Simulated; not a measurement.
# Heat carried by phonons in CsSnBr3 (Pm-3m), part 3 of 3

Wanted: κ(T), lifetimes and mean free paths for CsSnBr3. The starting cell is a computed one from a database.

DFT PBEsol, scalar-relativistic, plane waves, PAW.

So far, highest frequency (cm⁻¹): step 5 (a first look at the harmonic spectrum) 161. The relaxed cell has a = 5.765 Å (conventional setting).

### 6. Sampling the crystal at temperature

Harmonic theory ignores how far atoms move; here frames sampled at temperature supply the forces, and the run stops at an error target or a frame limit.

Input file input.yaml:

```yaml
crystal:
  lattice:
    - [5.7652902595, 0.0, 0.0]
    - [0.0, 5.7652902595, 0.0]
    - [0.0, 0.0, 5.7652902595]
  atoms:
    - { symbol: Cs, position: [0.0, 0.0, 0.0] }
    - { symbol: Sn, position: [0.5, 0.5, 0.5] }
    - { symbol: Br, position: [0.5, 0.0, 0.5] }
    - { symbol: Br, position: [0.5, 0.5, 0.0] }
    - { symbol: Br, position: [0.0, 0.5, 0.5] }
kpoints:
  mp_grid: { grid: [4, 4, 4] }
hamiltonian:
  xc: pbesol
scf:
  occupations: { method: gaussian, width: 0.02 }
output:
  stress: true
  eigenvalues: true
phonons:
  method: fd
  supercell: [2, 2, 2]
  temperatures: { t_max: 1000, t_step: 50 }
  qpath:
    path:
      - [[0.0, 0.0, 0.0], [0.0, 0.5, 0.0], [0.5, 0.5, 0.0], [0.0, 0.0, 0.0], [0.5, 0.5, 0.5], [0.0, 0.5, 0.0]]
      - [[0.5, 0.5, 0.5], [0.5, 0.5, 0.0]]
    npoints: 10
  self_consistent:
    temperatures: [100.0, 300.0]
    max_frames: 56
    max_frequency_error: 2.5
  dielectric: false
  interpolated_qmesh: [7, 7, 7]
```

The run is started by

```console
> dft run input.yaml --threads 8 --pin off --max-ram 16384MiB --backend cpu --events-out ev --progress --plain --runs-dir out
```

Numbers of over 12 decimals in the logs are rounded to 6 here.

Log:

```text
[...]
Crystal: 40 atoms, lattice volume = 1533.040 Å³
Basis set: ecut = 420 eV, 30047 PW (Γ), exchange–correlation on 160×160×160 points (8 copies of the dense FFT grid, shifted against one another)
Bands: 216, of which v1, the nominal top of the filled ones, is band 176 counted from 1 (175 counted from 0)
Symmetry: 384 space group operations
k-points: 4 of 8
[...]
SCF iter   1: F=—  HF=-158007.981885 eV  |F-HF|=—  |Δ(HF+E_count)|=         —  Δρ=1.78e-8  dr2=8.17e-12  ethr=1.00e-12  ⟨swp⟩=3.0  Hψ=2161  notcnv=0
[...]
SCF iter   2: F=-158007.981885 eV  HF=-158007.981885 eV  |F-HF|=5.82e-11  |Δ(HF+E_count)|=  5.82e-11  Δρ=1.07e-8  dr2=3.44e-12  ethr=1.00e-12  ⟨swp⟩=3.0  Hψ=2256  notcnv=0
SCF 1 converged in 2 iterations: F = -158007.981885 eV  dr2 = 3.44e-12
[...]
Symmetry: 6 space group operations
[...]
SCF iter   7: F=-158007.981884 eV  HF=-158007.981884 eV  |F-HF|=5.82e-11  |Δ(HF+E_count)|=  5.82e-11  Δρ=1.19e-8  dr2=3.39e-12  ethr=1.00e-12  ⟨swp⟩=6.0  Hψ=4169  notcnv=0
SCF 2 converged in 7 iterations: F = -158007.981884 eV  dr2 = 3.39e-12
[...]
SCF iter   7: F=-158007.981873 eV  HF=-158007.981873 eV  |F-HF|=0.00e0  |Δ(HF+E_count)|=  8.73e-11  Δρ=1.38e-8  dr2=4.45e-12  ethr=1.00e-12  ⟨swp⟩=6.5  Hψ=4135  notcnv=0
SCF 3 converged in 7 iterations: F = -158007.981873 eV  dr2 = 4.45e-12
[...]
Symmetry: 2 space group operations
k-points: 6 of 8
[...]
SCF iter   7: F=-158007.981881 eV  HF=-158007.981881 eV  |F-HF|=0.00e0  |Δ(HF+E_count)|=  5.82e-11  Δρ=8.74e-9  dr2=1.68e-12  ethr=1.00e-12  ⟨swp⟩=6.0  Hψ=5869  notcnv=0
SCF 4 converged in 7 iterations: F = -158007.981881 eV  dr2 = 1.68e-12
[...]
── the supercell at rest and the probe, ahead of the frames of phonons at temperature ──
Symmetry: 1 space group operations
k-points: 8
[...]
SCF iter   1: F=—  HF=-158007.992967 eV  |F-HF|=—  |Δ(HF+E_count)|=         —  Δρ=1.75e-3  dr2=6.43e-2  ethr=1.77e-3  ⟨swp⟩=7.6  Hψ=7903  notcnv=0  defer=99
[...]
SCF iter   9: F=-158007.981885 eV  HF=-158007.981885 eV  |F-HF|=1.16e-9  |Δ(HF+E_count)|=   1.29e-8  Δρ=1.37e-7  dr2=4.67e-10  ethr=1.14e-12  ⟨swp⟩=4.1  Hψ=5498  notcnv=0
SCF 1 converged in 9 iterations: F = -158007.981885 eV  dr2 = 4.67e-10
[...]
SCF iter   1: F=—  HF=-158007.991459 eV  |F-HF|=—  |Δ(HF+E_count)|=         —  Δρ=1.75e-3  dr2=6.42e-2  ethr=1.77e-3  ⟨swp⟩=7.8  Hψ=7922  notcnv=0  defer=109
[...]
SCF iter   9: F=-158007.981218 eV  HF=-158007.981218 eV  |F-HF|=1.14e-9  |Δ(HF+E_count)|=   1.51e-8  Δρ=1.39e-7  dr2=4.90e-10  ethr=1.14e-12  ⟨swp⟩=4.2  Hψ=5698  notcnv=0
SCF 2 converged in 9 iterations: F = -158007.981218 eV  dr2 = 4.90e-10
[...]
── population 1 of phonons at temperature: 8 frames at 300 K, the first ──
── frame 1/8 of population 1 ──
SCF iter   1: F=—  HF=-158006.783973 eV  |F-HF|=—  |Δ(HF+E_count)|=         —  Δρ=1.69e-3  dr2=6.22e-2  ethr=1.77e-3  ⟨swp⟩=7.5  Hψ=7895  notcnv=0  defer=152
[...]
SCF 1 converged in 9 iterations: F = -158006.787794 eV  dr2 = 3.13e-9
── frame 2/8 of population 1 ──
[...]
SCF 1 converged in 9 iterations: F = -158006.931134 eV  dr2 = 3.36e-9
── frame 3/8 of population 1 ──
[...]
SCF 1 converged in 10 iterations: F = -158006.006135 eV  dr2 = 6.09e-10
── frame 4/8 of population 1 ──
[...]
SCF 1 converged in 10 iterations: F = -158006.058028 eV  dr2 = 5.21e-10
── frame 5/8 of population 1 ──
[...]
SCF 1 converged in 9 iterations: F = -158006.298028 eV  dr2 = 3.47e-9
[...]
── frame 6/8 of population 1 ──
[...]
SCF 1 converged in 9 iterations: F = -158006.671892 eV  dr2 = 3.39e-9
── frame 7/8 of population 1 ──
[...]
SCF 1 converged in 9 iterations: F = -158007.181571 eV  dr2 = 3.77e-9
── frame 8/8 of population 1 ──
[...]
SCF 1 converged in 9 iterations: F = -158007.048659 eV  dr2 = 3.70e-9
── the sums over 8 frames in 1 population(s) of phonons at temperature ──
── population 2 of phonons at temperature: 8 frames at 300 K, for 300 K, where the frames come to no Gaussian ──
── frame 1/8 of population 2 ──
[...]
SCF 1 converged in 9 iterations: F = -158006.711855 eV  dr2 = 2.51e-9
── frame 2/8 of population 2 ──
[...]
SCF 1 converged in 9 iterations: F = -158006.602467 eV  dr2 = 2.59e-9
── frame 3/8 of population 2 ──
[...]
SCF 1 converged in 9 iterations: F = -158006.369156 eV  dr2 = 3.47e-9
── frame 4/8 of population 2 ──
[...]
SCF 1 converged in 9 iterations: F = -158006.595790 eV  dr2 = 2.59e-9
── frame 5/8 of population 2 ──
[...]
SCF 1 converged in 9 iterations: F = -158007.293244 eV  dr2 = 2.64e-9
── frame 6/8 of population 2 ──
[...]
SCF 1 converged in 9 iterations: F = -158007.323046 eV  dr2 = 3.30e-9
── frame 7/8 of population 2 ──
[...]
SCF 1 converged in 9 iterations: F = -158006.938476 eV  dr2 = 2.95e-9
── frame 8/8 of population 2 ──
[...]
SCF 1 converged in 9 iterations: F = -158006.919368 eV  dr2 = 3.29e-9
── the sums over 16 frames in 2 population(s) of phonons at temperature ──
[...]
── frame 1/12 of population 3 ──
[...]
SCF 1 converged in 9 iterations: F = -158007.061251 eV  dr2 = 3.54e-9
[...]
── frame 2/12 of population 3 ──
[...]
SCF iter   9: F=-158007.788006 eV  HF=-158007.788006 eV  |F-HF|=4.07e-9  |Δ(HF+E_count)|=   2.99e-8  Δρ=3.07e-7  dr2=3.09e-9  ethr=1.14e-12  ⟨swp⟩=4.0  Hψ=7064  notcnv=0
SCF 1 converged in 9 iterations: F = -158007.788006 eV  dr2 = 3.09e-9
── frame 2/4 of population 7 ──
SCF iter   1: F=—  HF=-158007.745673 eV  |F-HF|=—  |Δ(HF+E_count)|=         —  Δρ=1.63e-3  dr2=6.67e-2  ethr=1.77e-3  ⟨swp⟩=7.5  Hψ=7838  notcnv=0  defer=147
[...]
SCF iter  10: F=-158007.744646 eV  HF=-158007.744646 eV  |F-HF|=1.46e-10  |Δ(HF+E_count)|=   4.31e-9  Δρ=1.19e-7  dr2=5.06e-10  ethr=1.14e-12  ⟨swp⟩=4.0  Hψ=5352  notcnv=0
SCF 1 converged in 10 iterations: F = -158007.744646 eV  dr2 = 5.06e-10
── frame 3/4 of population 7 ──
SCF iter   1: F=—  HF=-158007.983374 eV  |F-HF|=—  |Δ(HF+E_count)|=         —  Δρ=1.63e-3  dr2=6.42e-2  ethr=1.77e-3  ⟨swp⟩=7.1  Hψ=7641  notcnv=0  defer=145
[...]
SCF iter   9: F=-158007.983288 eV  HF=-158007.983288 eV  |F-HF|=1.75e-9  |Δ(HF+E_count)|=   1.69e-8  Δρ=2.84e-7  dr2=2.56e-9  ethr=1.14e-12  ⟨swp⟩=5.0  Hψ=6611  notcnv=0
SCF 1 converged in 9 iterations: F = -158007.983288 eV  dr2 = 2.56e-9
── frame 4/4 of population 7 ──
SCF iter   1: F=—  HF=-158007.742742 eV  |F-HF|=—  |Δ(HF+E_count)|=         —  Δρ=1.62e-3  dr2=6.30e-2  ethr=1.77e-3  ⟨swp⟩=7.0  Hψ=7598  notcnv=0  defer=162
[...]
SCF iter   9: F=-158007.743968 eV  HF=-158007.743968 eV  |F-HF|=4.19e-9  |Δ(HF+E_count)|=   2.68e-8  Δρ=2.97e-7  dr2=2.89e-9  ethr=1.14e-12  ⟨swp⟩=4.0  Hψ=7099  notcnv=0
SCF 1 converged in 9 iterations: F = -158007.743968 eV  dr2 = 2.89e-9
Step failed. What follows is not a result of the run: it is the report of the last solve that finished, which converged after 9 SCF iterations.
Free energy (F): -158007.743968 eV
[...]
Internal energy: -158007.743968 eV  (E = F + TS)
E sigma→0 (E₀):  -158007.743968 eV
Fermi energy:    4.814154 eV
[...]
--- Forces (eV/Å), atoms counted from 1 ---
  atom   1  Cs     0.09744577    -0.18481598    -0.02035185
  atom   2  Sn     0.03386715    -0.00881896    -0.13515643
  atom   3  Br    -0.00358652     0.25650357    -0.09057411
  atom   4  Br     0.16588917     0.12875903    -0.19193289
  atom   5  Br    -0.12309647    -0.07276297     0.03643213
  atom   6  Cs     0.01965828    -0.01393857     0.04193655
  atom   7  Sn    -0.40163597    -0.49201277     0.09642662
  atom   8  Br    -0.09189135     0.17290545     0.10317205
  atom   9  Br     0.15848119    -0.03086950     0.34629456
  atom  10  Br    -0.06029537     0.01870536    -0.03214057
  atom  11  Cs     0.11945550     0.02782122     0.01789514
  atom  12  Sn    -0.48664698    -0.18680852     0.08032122
  atom  13  Br     0.08997203    -0.21052674    -0.16008054
  atom  14  Br     0.07759574    -0.07644195    -0.11559692
  atom  15  Br    -0.25696046     0.12692390    -0.02767330
  atom  16  Cs     0.19642084     0.10998234    -0.03838509
  atom  17  Sn     0.09211933     0.44485736    -0.03509388
  atom  18  Br    -0.08890681    -0.20620793     0.10078831
  atom  19  Br    -0.05199203    -0.09421374     0.04811849
  atom  20  Br     0.10356032    -0.04966167    -0.01699244
  atom  21  Cs    -0.14463052    -0.04414501    -0.32396655
  atom  22  Sn     0.12788070    -0.30616486    -0.10535685
  atom  23  Br     0.13979191    -0.24615713     0.22614915
  atom  24  Br    -0.21529155     0.32358747    -0.03636216
  atom  25  Br     0.04780113     0.19241832     0.05215338
  atom  26  Cs    -0.09495096    -0.18069195    -0.00093123
  atom  27  Sn     0.19399478    -0.53182915     0.21619856
  atom  28  Br     0.07155307    -0.22640876     0.07300826
  atom  29  Br     0.09004043     0.26600874    -0.05940341
  atom  30  Br     0.16386785     0.11218799     0.10116667
  atom  31  Cs    -0.12412025     0.00092000    -0.06512950
  atom  32  Sn     0.17166431     0.27728606    -0.15166898
  atom  33  Br    -0.17912781     0.27937862    -0.10306443
  atom  34  Br     0.11520341    -0.08733092     0.03046156
  atom  35  Br     0.28212681    -0.08675319     0.00431407
  atom  36  Cs     0.01099465     0.02366409    -0.10829294
  atom  37  Sn    -0.14949588     0.11974514     0.14807027
  atom  38  Br    -0.06470048     0.43621837     0.04562034
  atom  39  Br     0.06782530    -0.01185049     0.00339965
  atom  40  Br    -0.09987495     0.03054301     0.04621900
  max |Σ_I F_I| component: 8.10e-6 eV/Å
--- Stress (GPa, compression-positive) ---
        0.306391       0.085108       0.094615
        0.085108      -0.063367       0.050855
        0.094615       0.050855      -0.031270
  P = ⅓ Tr σ = 0.0706 GPa (0.706 kbar)
End of that report.
[...]
ASR residual: 1.174e-4 → 0.000e0 eV/Å²; symmetrization residual: 3.195e-5 eV/Å²
  largest component of a force at the reference: 3.9e-28 eV/Å
  ASR residual per site (eV/Å²): 7.96e-5 1.17e-4 8.86e-5 8.86e-5 8.86e-5
[...]
--- Phonons at temperature: the self-consistent harmonic approximation ---
[...]
52 frames of 40 atoms (2×2×2 cells), in populations of 8, 8, 12 at 300 K and 8, 8, 8 at 100 K: more are wanted, and no further population, 8 frames at the least, fits in what max_frames allows one start; under checkpoint.write `dft run <dir>` goes on
  the path integrals asked for 16 more solves than the limit allowed
  at 100 K
[...]
the ions' mean positions are those at rest
[...]
pressure 0.2819 ± 0.0089 GPa; at rest 0.1991, so that the ions' motion makes +0.0829
[...]
nothing is told beyond the Gaussian: 98.083 % of the sampling's steps took an ion over 7 of its spreads from its place (0.1 % are allowed): the fitted surface does not hold it there
[...]
q 0.0000 0.0000 0.0000
[...]
q 0.0000 0.0000 0.5000, and 2 like it
[...]
q 0.0000 0.5000 0.5000, and 2 like it
[...]
q 0.5000 0.5000 0.5000
[...]
at 300 K
[...]
a frequency still moves by 6.62 cm⁻¹ between populations, 6.3 times its error
[...]
least sure of them: -10.11 ± 11.23 cm⁻¹ at q 0.5000 0.5000 0.5000
    whether the crystal stands in this phase is undecided: the Gaussian still moves
    the ions' mean positions are those at rest
[...]
pressure 0.5874 ± 0.0175 GPa; at rest 0.1991, so that the ions' motion makes +0.3883
[...]
q 0.0000 0.0000 0.0000
[...]
q 0.0000 0.0000 0.5000, and 2 like it
[...]
q 0.0000 0.5000 0.5000, and 2 like it
[...]
q 0.5000 0.5000 0.5000
[...]
15.17       35.48 ±  0.47       31.00 ±  1.51
            15.17       35.48 ±  0.47       31.00 ±  1.51
            15.17       35.48 ±  0.47       31.00 ±  1.51
            53.72       64.04 ±  1.05       59.91 ±  1.83
            53.72       64.04 ±  1.05       59.91 ±  1.83
            53.72       64.04 ±  1.05       59.91 ±  1.83
           122.79      121.01 ±  0.70      112.55 ±  2.08
           122.79      121.01 ±  0.70      112.55 ±  2.08
           122.79      121.01 ±  0.70      112.55 ±  2.08
           137.17      135.28 ±  1.99      127.89 ±  3.18
           137.17      135.28 ±  1.99      127.89 ±  3.18
           160.83      158.33 ±  7.63      149.65 ±  9.56
Error: phonons at temperature: no further population, 8 frames at the least, fits in what phonons.self_consistent.max_frames allows one start, and more are wanted: allow more, or, under checkpoint.write, run the directory again, which goes on from those that it has
The harmonic force constants that this run solved are whole in <dir>
[key lines of the parts left out:]
SCF converged after 2 iterations
```

It took 34 min on 8 threads of Arm Neoverse V1, shared host; peak memory 11 GiB; 4.3 h of CPU time.

Numbers from this step:

```
frames solved                   : 56
pressure of the lattice at rest : 0.1991 GPa
```

100 K; each column in its own order of rank; one wavevector of each set of like ones; translations left out; no LO-TO term. Modes at 100K, by row, the first 40 of 57 rows:

```tsv
q1	q2	q3	rank	harmonic (cm⁻¹)	gaussian (cm⁻¹)	gaussian error (cm⁻¹)	hessian (cm⁻¹)	hessian error (cm⁻¹)	path integral (cm⁻¹)	path integral error (cm⁻¹)
0	0	0	1	-58	32.9	0.4	26.6	1.9	-	-
0	0	0	2	-58	32.9	0.4	26.6	1.9	-	-
0	0	0	3	-58	32.9	0.4	26.6	1.9	-	-
0	0	0	4	10	34.2	0.7	27.8	1.1	-	-
0	0	0	5	10	34.2	0.7	27.8	1.1	-	-
0	0	0	6	10	34.2	0.7	27.8	1.1	-	-
0	0	0	7	17.5	39.3	1.3	36	1.8	-	-
0	0	0	8	17.5	39.3	1.3	36	1.8	-	-
0	0	0	9	17.5	39.3	1.3	36	1.8	-	-
0	0	0	10	55.5	70	0.9	66.4	1.3	-	-
0	0	0	11	55.5	70	0.9	66.4	1.3	-	-
0	0	0	12	55.5	70	0.9	66.4	1.3	-	-
0	0	0.5	1	8.3	25.1	0.3	19.5	1.1	-	-
0	0	0.5	2	8.3	25.1	0.3	19.5	1.1	-	-
0	0	0.5	3	12.3	27.4	0.2	19.9	1.2	-	-
0	0	0.5	4	12.3	27.4	0.2	19.9	1.2	-	-
0	0	0.5	5	28	40.7	0.5	34.4	1.4	-	-
0	0	0.5	6	28	41.6	0.3	35.8	0.9	-	-
0	0	0.5	7	28.4	41.6	0.3	35.8	0.9	-	-
0	0	0.5	8	30.6	42.4	0.7	37	3.8	-	-
0	0	0.5	9	30.6	42.4	0.7	38.8	1.1	-	-
0	0	0.5	10	36.6	44.7	0.2	38.8	1.1	-	-
0	0	0.5	11	37.4	45.1	0.6	40.7	1	-	-
0	0	0.5	12	61	72.3	0.7	68.8	1	-	-
0	0	0.5	13	61	72.3	0.7	68.8	1	-	-
0	0	0.5	14	122	122	0.5	117.1	1.3	-	-
0	0	0.5	15	153	148.3	1	143.8	1.8	-	-
0	0.5	0.5	1	-28.7	9.4	0.2	-14.4	2	-	-
0	0.5	0.5	2	11	28.3	0.3	17	2.2	-	-
0	0.5	0.5	3	11	32.3	0.4	24.4	1.5	-	-
0	0.5	0.5	4	14.7	32.3	0.4	24.4	1.5	-	-
0	0.5	0.5	5	30.4	37	0.4	35.4	0.6	-	-
0	0.5	0.5	6	30.4	41.2	0.5	36.7	1.1	-	-
0	0.5	0.5	7	34	41.2	0.5	36.7	1.1	-	-
0	0.5	0.5	8	34	42.3	0.4	37	1	-	-
0	0.5	0.5	9	34	42.3	0.4	37	1	-	-
0	0.5	0.5	10	56.9	64	0.9	60	1.4	-	-
0	0.5	0.5	11	65.3	75	0.5	71.8	0.8	-	-
0	0.5	0.5	12	121.7	119.9	0.3	115	0.8	-	-
0	0.5	0.5	13	121.7	119.9	0.3	115	0.8	-	-
```

300 K; each column in its own order of rank; one wavevector of each set of like ones; translations left out; no LO-TO term. Modes at 300K, by row, the first 40 of 57 rows:

```tsv
q1	q2	q3	rank	harmonic (cm⁻¹)	gaussian (cm⁻¹)	gaussian error (cm⁻¹)	hessian (cm⁻¹)	hessian error (cm⁻¹)	path integral (cm⁻¹)	path integral error (cm⁻¹)
0	0	0	1	-58	37.8	0.5	31.1	3.2	-	-
0	0	0	2	-58	37.8	0.5	31.1	3.2	-	-
0	0	0	3	-58	37.8	0.5	31.1	3.2	-	-
0	0	0	4	10	39.5	1.4	32.4	1.7	-	-
0	0	0	5	10	39.5	1.4	32.4	1.7	-	-
0	0	0	6	10	39.5	1.4	32.4	1.7	-	-
0	0	0	7	17.5	48.9	1.2	43.1	2.5	-	-
0	0	0	8	17.5	48.9	1.2	43.1	2.5	-	-
0	0	0	9	17.5	48.9	1.2	43.1	2.5	-	-
0	0	0	10	55.5	85.3	2.2	77.8	3.5	-	-
0	0	0	11	55.5	85.3	2.2	77.8	3.5	-	-
0	0	0	12	55.5	85.3	2.2	77.8	3.5	-	-
0	0	0.5	1	8.3	27.5	0.5	22.4	1.7	-	-
0	0	0.5	2	8.3	27.5	0.5	22.4	1.7	-	-
0	0	0.5	3	12.3	30.3	0.7	23.3	2.3	-	-
0	0	0.5	4	12.3	30.3	0.7	23.3	2.3	-	-
0	0	0.5	5	28	44.5	1.5	36.9	3.6	-	-
0	0	0.5	6	28	46.7	1	38.8	2.4	-	-
0	0	0.5	7	28.4	46.7	1	38.8	2.4	-	-
0	0	0.5	8	30.6	47.4	0.5	38.9	3.1	-	-
0	0	0.5	9	30.6	48.3	1.1	43	2.1	-	-
0	0	0.5	10	36.6	48.3	1.1	43	2.1	-	-
0	0	0.5	11	37.4	49.9	1.3	43.8	2.4	-	-
0	0	0.5	12	61	86.7	0.9	79.3	2.2	-	-
0	0	0.5	13	61	86.7	0.9	79.3	2.2	-	-
0	0	0.5	14	122	123.4	0.7	116	1.9	-	-
0	0	0.5	15	153	150.7	3	142.5	4.4	-	-
0	0.5	0.5	1	-28.7	17.4	1	-10.5	10.1	-	-
0	0.5	0.5	2	11	32.9	0.8	21.4	4	-	-
0	0.5	0.5	3	11	35.2	0.3	27.8	2	-	-
0	0.5	0.5	4	14.7	35.2	0.3	27.8	2	-	-
0	0.5	0.5	5	30.4	39.2	0.5	37.1	1.1	-	-
0	0.5	0.5	6	30.4	45	0.8	37.6	2.2	-	-
0	0.5	0.5	7	34	45	0.8	37.6	2.2	-	-
0	0.5	0.5	8	34	45.2	0.6	38.2	1.8	-	-
0	0.5	0.5	9	34	45.2	0.6	38.2	1.8	-	-
0	0.5	0.5	10	56.9	68.6	1.5	63.4	2.4	-	-
0	0.5	0.5	11	65.3	87.6	1.2	80.3	2.5	-	-
0	0.5	0.5	12	121.7	121.1	0.6	113.6	1.9	-	-
0	0.5	0.5	13	121.7	121.1	0.6	113.6	1.9	-	-
```

By temperature, by row:

```tsv
T (K)	verdict	pressure (GPa)	error (GPa)	vibrational free energy (eV/cell)	entropy (J/mol-cell/K)	free energy beyond the Gaussian (eV/cell)	mean-square displacement of the first Cs, sum over three axes, rings (Å²)	rings doubtful
100	unstable	0.2819	0.0089	-0.07033	171.2	-	-	-
300	unconfirmed	0.5874	0.017	-0.5636	285.8	-	-	-
```

The lowest frequency on the supercell's wavevectors (translations apart) by temperature:

```tsv
temperature (K)	harmonic (cm⁻¹)	gaussian (cm⁻¹)	hessian (cm⁻¹)
100.0	-58.0	8.79	-14.4
300.0	-58.0	16.9	-10.5
```

Free-energy Hessian at 300 K, interpolated by phonopy, no LO-TO term. Phonon branches along the path, in cm⁻¹:

```tsv
point	branch 1	branch 2	branch 3	branch 4	branch 12	branch 13	branch 14	branch 15
Γ	0	0	0	31	43	78	78	78
halfway	14	14	30	30	78	78	89	113
X	22	22	23	23	79	79	116	142
halfway	14	22	28	28	87	109	115	142
M	-10	21	28	28	114	114	128	148
halfway	17	19	29	30	87	89	106	117
Γ	0	0	0	31	43	78	78	78
halfway	19	19	20	26	89	106	106	120
R	-10	-10	-10	31	112	128	128	150
halfway	13	18	22	26	106	111	114	141
X	22	22	23	23	79	79	116	142
jump to R	-10	-10	-10	31	112	128	128	150
halfway	-10	17	17	27	113	113	128	147
M	-10	21	28	28	114	114	128	148
```

The highest branch reaches 150 cm⁻¹ on this path, at R. The lowest value on the path is -10 cm⁻¹ at M (imaginary, drawn negative).

### 7. What came out

```json
{
  "100 K": "unstable; softest mode -14.4 cm⁻¹ (harmonic -58.0); pressure 0.282 GPa",
  "300 K": "unconfirmed; softest mode -10.5 cm⁻¹ (harmonic -58.0); pressure 0.587 GPa"
}
```

**Reading.** The harmonic spectrum has imaginary modes, so the conductivity step was dropped and the crystal was sampled at temperature instead. The harmonic crystal is unstable (lowest mode 58i cm⁻¹). No temperature that gave a result was judged stable. The free-energy curvature lies below the Gaussian's frequency because the cubic (bubble) term lowers it; of these two only the curvature can turn negative. At 300 K the largest relative shift among harmonically stable modes above 20 cm⁻¹ that exceeds three times its error is at q = (0, 0, 0.5): 30.6 cm⁻¹ becomes 43 ± 2.1 cm⁻¹, matching modes by rank. The pressure column includes 0.20 GPa of the lattice at rest on the supercell's coarser k-mesh; in the Gaussian the ions' motion adds +0.39 GPa at 300 K, from the supercell's own modes alone. The run ended at its frame limit. At 300 K the errors stayed above their target. At 300 K the frequencies were still moving. The path-integral sampling failed its own checks at 100 and 300 K, so those columns are empty. The cell is held fixed, the 40-atom supercell samples only its own wavevectors, and LO–TO splitting and linewidths are not included; the verdicts are statistical. The PAW files were made for PBE and are used here under another functional, for which the program regenerates the frozen cores.

[Logs are printed without paths, hosts, clocks, repeated set-up lines and the standing remarks that a program may print on its own settings, such as how far it seeks lower states.]

[Hosts, paths, dates, database ids (printed as entryN), source tags and the programs' standing remarks are cut or masked in the printed files.]

[A step with changed settings may run another functional than the one named; its input shows which.]
